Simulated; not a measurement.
# Charge state +1 of Ga_B in GaBO3 (R-3c), part 2 of 2

Wanted: the geometry of Ga_B at charge +1 in GaBO3 (R-3c), and the states that it brings. We take a cell of 80 host atoms with 1 B taken out and 1 Ga put in.

Plane-wave PAW DFT, PBEsol; relaxation and single points of a defect supercell at fixed charge in a uniform background.

So far: The structure; Relaxing the atoms, PBEsol.

## 3. Single point on the relaxed structure

Level of this step: plane-wave PAW DFT, PBEsol; single point of a charged defect supercell on the structure relaxed with PBEsol.

Defect states can disperse in a cell of this size, so the energy is taken again at a 2×2×2 shifted mesh, on the relaxed structure. This run also reports how far each state near the gap is spread, and the spin density at the nuclei.

The sampling is now a 2×2×2 shifted mesh.

Input file qp1_M1.point/input.yaml:

```yaml
crystal:
  checkpoint: "../qp1_M1.relax.run"
  host: checkpoint
total_charge: 1
basis:
  ecutwfc: 420
  xc_grid: 2
hamiltonian:
  xc: pbesol
kpoints:
  mp_grid: { grid: [2, 2, 2], shift: [0.5, 0.5, 0.5] }
magnetization:
  spin_polarized: true
  initial_magnetization: 1
  spin_locking: { lock_magnetization: hard }
scf:
  occupations: { method: fermi_dirac, width: 0.01 }
  max_iter: 100
output:
  forces: true
  eigenvalues: true
  charged_corrections:
    epsilon: [3.9, 3.9, 3.48]
    static_epsilon: [10.39, 10.39, 11.08]
    defect_position: [0.625, 0.625, 0.125]
  eigenstates: { localisation: true }
  populations: true
  efg: {}
checkpoint:
  read: "../qp1_M1.relax.run"
  write: "../qp1_M1.point.run"
  compress: false
  write_wavefunctions: false
  write_every: 100000
```

Run with:

```console
$ dft run input.yaml --threads 4 --pin off --max-ram 7536MiB --backend cpu --events-out ev --progress --plain --runs-dir out
```

Numbers of over 12 decimals in the logs are rounded to 6 here.

The program printed:

```text
[...]
crystal.checkpoint: the structure is that of <dir>, a `relax` run, at its step 10: its result, under pbesol at a charge of 1 e; 80 atoms read, 0 with a starting moment; crystal.structure_sha256 for this input is
[...]
Crystal: 80 atoms, lattice volume = 688.139 Å³
Basis set: ecut = 420 eV, 13447 PW (Γ), exchange–correlation on 150×150×150 points (8 copies of the dense FFT grid, shifted against one another)
Bands: 357, of which v1, the nominal top of the filled ones, is band 277 counted from 1 (276 counted from 0)
Symmetry: 1 space group operations
[...]
k-points: 4 of 8 (time reversal used)
[...]
Stability of the state it starts from, as read at its close in the collinear treatment: not read negative (Ritz values of 1 − χ₀K, real part plus size of imaginary part, from 0.97 to 1.1, by its mixing steps under no symmetry); [...]
Starting moments: Σ|m| = 1 μB on 80 of 80 sites; this step starts from the density that it was given
[...]
iter 1 solved again at ethr=1.21e-5 eV; its pass at ethr=3.10e-3 eV (dr2=6.67e-2 eV) is discarded
SCF iter   1: F=—  HF=-92902.971718 eV  |F-HF|=—  |Δ(HF+E_count)|=         —  Δρ=4.12e-3 (↑6.15e-4 ↓4.12e-3)  dr2=6.75e-2  dr2_m=2.64e-2  M=1.000 μB ∫|m|=1.101 μB  β_m=0.30  ethr=1.21e-5  ⟨swp⟩=5.0  Hψ=17782  notcnv=0
[...]
spin=Collinear: Kerker preconditioning applied to the charge; magnetization (m = ρ↑ − ρ↓) channel mixes plain (no charge-response kernel on spin).
SCF iter   2: F=—  HF=-92902.968807 eV  |F-HF|=—  |Δ(HF+E_count)|=   2.91e-3  Δρ=2.93e-3 (↑5.04e-4 ↓2.93e-3)  dr2=3.94e-2  dr2_m=1.39e-2  M=1.000 μB ∫|m|=1.097 μB  β_m=0.43  ethr=1.21e-5  ⟨swp⟩=2.0  Hψ=4421  notcnv=0
[...]
SCF iter  21: F=-92902.967786 eV  HF=-92902.967786 eV  |F-HF|=1.37e-9  |Δ(HF+E_count)|=   1.41e-9  Δρ=1.36e-7 (↑9.44e-8 ↓1.36e-7)  dr2=1.53e-9  dr2_m=9.55e-12  M=1.000 μB ∫|m|=1.093 μB  ethr=2.92e-12  ⟨swp⟩=2.0  Hψ=5095  notcnv=0
SCF 1 converged in 21 iterations: F = -92902.967786 eV  dr2 = 1.53e-9
[...]
SCF converged after 21 iterations
[...]
Magnetization: 1.0000 μB (277.0000 up, 276.0000 down)
Absolute magnetization: 1.0919 μB (∫|ρ↑−ρ↓|, with the PAW one-centre terms)
[...]
Per-site moments (μB) at R_I (Å): [(-5.158434734368311e-5, 0.812025), (7.528729468079876e-5, 0.813890), (-0.000446498, 0.566082), [... 77 left out ...]
Free energy (F): -92902.967786 eV
[...]
Internal energy: -92902.960556 eV  (E = F + TS)
E sigma→0 (E₀):  -92902.964171 eV
Entropy (-TS):   -0.007230 eV (-0.090 meV/atom)
Fermi energy:    7.933185 (↑ 9.909159, ↓ 7.933185) eV
[...]
--- Forces (eV/Å), atoms counted from 1 ---
  atom   1  Ga    -0.00794715    -0.01461689     0.01778985
  atom   2  Ga     0.01216739     0.00597571     0.01780556
  [... 22 atoms left out ...]
  atom  25  O      0.00196030     0.00453557     0.00041748
  [... 2 atoms left out ...]
  atom  28  O      0.02688488    -0.06572917     0.02167395
  [... 17 atoms left out ...]
  atom  46  O     -0.02844164     0.06595808    -0.02013963
  [... 2 atoms left out ...]
  atom  49  O      0.04908661     0.03167866    -0.02735685
  [... 13 atoms left out ...]
  atom  63  Ga     0.08723088     0.02248901    -0.00278380
  [... 4 atoms left out ...]
  atom  68  O      0.04524859     0.00195573    -0.01574210
  atom  69  O      0.04189164    -0.00257283    -0.00891498
  atom  70  O     -0.03197317    -0.00626855    -0.00096838
  [... 6 atoms left out ...]
  atom  77  O      0.03534880     0.03883229     0.05014959
  [... 2 atoms left out ...]
  atom  80  O     -0.04968019     0.00152317    -0.00331071
  max |Σ_I F_I| component: 2.60e-6 eV/Å
--- PAW observables at the nuclei: V_zz in 10²¹ V/m², potentials from the cell's mean, atoms counted from 1 ---
  [... 48 lines on atoms farther from the defect left out ...]
  atom  25  O  V_zz =    -5.655673   η = 0.9449   by run symmetry: allowed
            electrostatic potential = -624.381033 V   contact ρ = 2143.360166 e/Å³   contact ρ_s (e/Å³): all electrons +0.070280, valence +0.332069
  [... 4 lines on atoms farther from the defect left out ...]
  atom  28  O  V_zz =    -5.994658   η = 0.5642   by run symmetry: allowed
[...]
atom  46  O  V_zz =    -5.756637   η = 0.8699   by run symmetry: allowed
[...]
atom  49  O  V_zz =    -6.115085   η = 0.5455   by run symmetry: allowed
[...]
atom  63  Ga V_zz =    +7.188378   η = 0.0625   by run symmetry: allowed
[...]
atom  68  O  V_zz =    -8.215783   η = 0.1711   by run symmetry: allowed
[...]
atom  69  O  V_zz =    -8.444202   η = 0.1660   by run symmetry: allowed
[...]
atom  70  O  V_zz =    -8.199696   η = 0.1769   by run symmetry: allowed
[...]
atom  77  O  V_zz =    -5.828942   η = 0.8971   by run symmetry: allowed
[...]
atom  80  O  V_zz =    -5.968302   η = 0.5632   by run symmetry: allowed
[...]
F Makov-Payne    = n/a  (the rows are of the electrons' constant alone; dft place-levels tells what screens the charge)
[...]
--- Band table (eV; the first three rows and the last of 8) ---
[...]
[... further k-points left out ...]
--- Löwdin populations: 80 sites ---
  site symbol       q [e]    m [muB]
     0     Ga     11.9591    -0.0006
     1     Ga     11.9591    -0.0003
  [... 22 atoms left out ...]
    24      O      6.5742     0.1824
  [... 2 atoms left out ...]
    27      O      6.4811     0.0030
  [... 17 atoms left out ...]
    45      O      6.5716     0.1900
  [... 2 atoms left out ...]
    48      O      6.4813     0.0043
  [... 13 atoms left out ...]
    62     Ga     12.0008    -0.0106
  [... 4 atoms left out ...]
    67      O      6.4673     0.0292
    68      O      6.4688     0.0222
    69      O      6.4672     0.0300
  [... 6 atoms left out ...]
    76      O      6.5792     0.1712
  [... 2 atoms left out ...]
    79      O      6.4809     0.0027
  spilling = 0.004338 (of n_electrons = 553.000000)
```

It took 4.2 min on 4 threads of Arm Neoverse V2, shared host; peak memory 5 GiB; 16 min of CPU time.

Under PBEsol at a 2×2×2 shifted mesh the largest force component on this structure is 0.32 eV/Å, so it isn't at rest in these settings.

States next to the filling edge at the first k-point, on the run's own zero (eigenstates.tsv). The participation number counts the atoms that a state is spread over, of 80; bands count from 0.

```csv
spin,band,energy (eV),occupation,participation,largest share on,share
down,270,7.658,1.00,33.6,O67,0.07
down,271,7.683,1.00,23.1,O55,0.10
down,272,7.700,1.00,37.3,O10,0.07
down,273,7.717,1.00,26.8,O58,0.08
down,274,7.918,0.82,9.1,O25,0.22
down,275,7.941,0.31,10.8,O46,0.20
down,276,7.981,0.01,11.5,O25,0.19
down,277,12.039,0.00,65.1,Ga62,0.03
down,278,12.557,0.00,61.0,Ga62,0.04
down,279,13.438,0.00,28.7,Ga62,0.12
down,280,13.626,0.00,61.4,Ga41,0.03
up,271,7.651,1.00,29.9,O7,0.07
up,272,7.657,1.00,32.9,O10,0.07
up,273,7.684,1.00,29.8,O58,0.08
up,274,7.702,1.00,26.9,O46,0.09
up,275,7.775,1.00,26.3,O77,0.10
up,276,7.791,1.00,26.3,O75,0.08
up,277,12.026,0.00,64.9,Ga62,0.03
up,278,12.550,0.00,60.8,Ga62,0.04
up,279,13.431,0.00,28.8,Ga62,0.12
up,280,13.617,0.00,61.1,Ga41,0.03
up,281,13.646,0.00,58.5,Ga21,0.04
```

Valence electrons by atom (Löwdin), nearest atoms first, with the excess over far atoms of the same element, which can also hold differences between inequivalent host sites (the log counts sites from 0):

```
atom  distance from the centre (Å)  electrons  excess
Ga63                          0.78     12.001   0.042
 O77                          1.63      6.579   0.100
 O46                          1.65      6.572   0.093
 O25                          1.66      6.574   0.095
 O49                          2.73      6.481   0.002
 O80                          2.74      6.481   0.002
 O28                          2.74      6.481   0.002
 O68                          2.85      6.467  -0.012
```

The largest moments in the atoms' spheres: O46 0.15, O25 0.15, O77 0.14, O17 0.05, O15 0.05, O16 0.03 μB.

Contact couplings A = (2/3) μ0 ge μB gN μN ρs / (2S h), for each element's most abundant magnetic isotope:

| atom | isotope | distance from the centre (Å) | contact spin density (e/Å³) | A (MHz) |
| --- | --- | --- | --- | --- |
| Ga63 | 69Ga | 0.78 | -0.508 | -81.0 |
| Ga72 | 69Ga | 2.90 | -0.193 | -30.8 |
| Ga42 | 69Ga | 2.90 | -0.186 | -29.7 |
| Ga22 | 69Ga | 2.89 | -0.169 | -26.9 |
| Ga41 | 69Ga | 3.03 | -0.148 | -23.7 |
| Ga71 | 69Ga | 3.02 | -0.148 | -23.6 |
| Ga21 | 69Ga | 3.04 | -0.132 | -21.1 |
| Ga11 | 69Ga | 5.42 | -0.128 | -20.4 |
| Ga61 | 69Ga | 3.53 | -0.0476 | -7.6 |
| O46 | 17O | 1.65 | 0.0726 | -6.5 |

From the caveats of place-levels on the PBEsol run of this state at a 2×2×2 shifted mesh, each cut to its opening words:

- charge +1 (1 μB): it parts from the run at its places by a charge that spreads by about 2 Å along one vector (1.3 Å or more is wide), by its potential at epsilon [3.9, 3.9, [...]
- charge +1 (1 μB): the far atoms show a dipole or second moment of the defect's charge, for which the correction takes or leaves out 0.071 eV: further moments aren't read, and [...]
- charge +1 (1 μB): its displacements don't fall off away from the defect: farther atoms stand 0.016 Å off the host's places

## 4. What came out

```
charge                                                                 : +1
total moment                                                           : 1.00 μB, locked in the input
energy gained in the first finished relaxation of this state as set up : 15.48 eV, from the randomly displaced start
largest displacement from the ideal sites                              : 0.78 Å
neighbours of Ga63                                                     : O 1.82, O 1.82, O 1.83, O 2.12, O 2.13, O 2.14 Å
correction by place-levels, image charge and alignment (PBEsol)        : 0.32 eV
move of Ga63 off its site                                              : 0.78 Å
states at the filling edge                                             : filled in part
largest moment in an atom's sphere                                     : 0.15 μB on O46; 1 other comes within a tenth of that
```

What this shows: At charge +1 the cell relaxes by 15.48 eV from its start (a figure that depends in part on that start) in its first finished relaxation; after the last one (PBEsol) atoms stand up to 0.78 Å from the ideal sites. place-levels (PBEsol) holds charge +1 at 1 μB, and puts (+1/0) at 0.07 eV above the valence top, with a gap of 4.17 eV. The energy fell by 15.479 eV from the randomly displaced start; against the sites as typed, Ga63 ends farthest off, by 0.78 Å, once the mean shift is taken out. Ga63 ends 0.78 Å from where it was put, so the defect's name tells the start alone. Against a neutral run at the same places, place-levels reads the difference in charge as wide (2.02 Å where it is widest against the cell, wide from 1.32 Å); the carrier so read can be that of either run. Under PBEsol at a 2×2×2 shifted mesh, some levels at the filling edge are filled in part, under a smearing of 0.01 eV. What this leaves open: PBEsol makes the gap too small and tends to spread out bound carriers; force components of up to 0.32 eV/Å remain in a run at the final settings.

[Logs are printed without paths, hosts, clocks, repeated set-up lines and the standing remarks that a program may print on its own settings, such as how far it seeks lower states.]

[Hosts, paths, dates, database ids (printed as entryN), source tags and the programs' standing remarks are cut or masked in the printed files.]

[A defect's name tells the site on which it was built; relaxed atoms can leave that site.]

[For some hosts the program warned that the k-mesh of the response run may be too coarse for force constants and the static dielectric constant; such warnings are not shown here.]
